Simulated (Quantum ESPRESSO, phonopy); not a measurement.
## Ac: zero-point energy against volume, fitted and tested on a withheld row

System: Ac, 1 Ac in the cell, space group Fm-3m. From the study “Ac (Fm-3m): a volume series of phonon spectra”.

Method: DFT PBE, scalar-relativistic, plane waves, PSlibrary 1.0.0 PAW pseudopotentials (Quantum ESPRESSO 7.5). Settings shared by all rows: cutoff 48 Ry.

The table, with one value held back:

| volume (Å³/atom) | zero-point energy (meV/atom) |
| --- | --- |
| 35.953 | 10.69 |
| 36.702 | 10.53 |
| 37.452 | 10.37 |
| 38.2 | ? |
| 38.95 | 10.06 |
| 39.699 | 9.91 |

Q: Fit the rows given and predict the zero-point energy at volume = 38.2 Å³/atom.

**Law.** The zero-point energy is half the sum of ħω, so with a mean Grüneisen parameter its logarithm is a straight line in u = ln(V/38.2). In symbols, ln E_zp = c0 + c1 u, with zero-point energy in meV/atom.

**Fit.** Least squares on 5 rows: the means are -0.0124938 for u and 2.3329 for ln E_zp; the sums about the means are Sxx = 0.00674555 and Sxy = -0.00516638. So c1 = Sxy/Sxx = -0.76589 and c0 = 2.3329 − c1 × (-0.0124938) = 2.32333.

| volume (Å³/atom) | u | ln E_zp | computed | fit | computed − fit |
| --- | --- | --- | --- | --- | --- |
| 35.953 | -0.060623 | 2.3693 | 10.69 | 10.695 | -0.005 |
| 36.702 | -0.040004 | 2.3542 | 10.53 | 10.527 | 0.003 |
| 37.452 | -0.019775 | 2.3389 | 10.37 | 10.365 | 0.005 |
| 38.95 | 0.019443 | 2.3086 | 10.06 | 10.059 | 0.001 |
| 39.699 | 0.03849 | 2.2935 | 9.91 | 9.913 | -0.003 |

The slope gives a mean γ = −c1 = 0.766, weighted by frequency.

**Prediction.** At volume = 38.2 Å³/atom, u = 0, the fit gives ln E_zp = 2.3233, so the law predicts 10.210 meV/atom. The computed value is 10.21 meV/atom, within one unit of its last digit of the prediction. The row lies between fitted rows, so this is an interpolation.

Measured cost of this study's runs, whether or not they are used above (Quantum ESPRESSO's pw.x, SCF, PBE, Ac, cutoff 48 Ry), all on 8 MPI ranks of Arm Neoverse V1, shared host:

| atoms | k-mesh | supercell | runs | wall time |
| --- | --- | --- | --- | --- |
| 1 | 6×6×6 | – | 1 | 3.5 s |
| 1 | 12×12×12 | – | 6 | 5.8 to 6.4 s each |
| 8 in the unit cell | 5×5×5 | 2×2×2 | 6 | 2.4 to 2.6 min each |

[Hosts, paths, dates, database ids (printed as entryN), source tags and the programs' standing remarks are cut or masked in the printed files.]

[A step with changed settings may run another functional than the one named; its input shows which.]
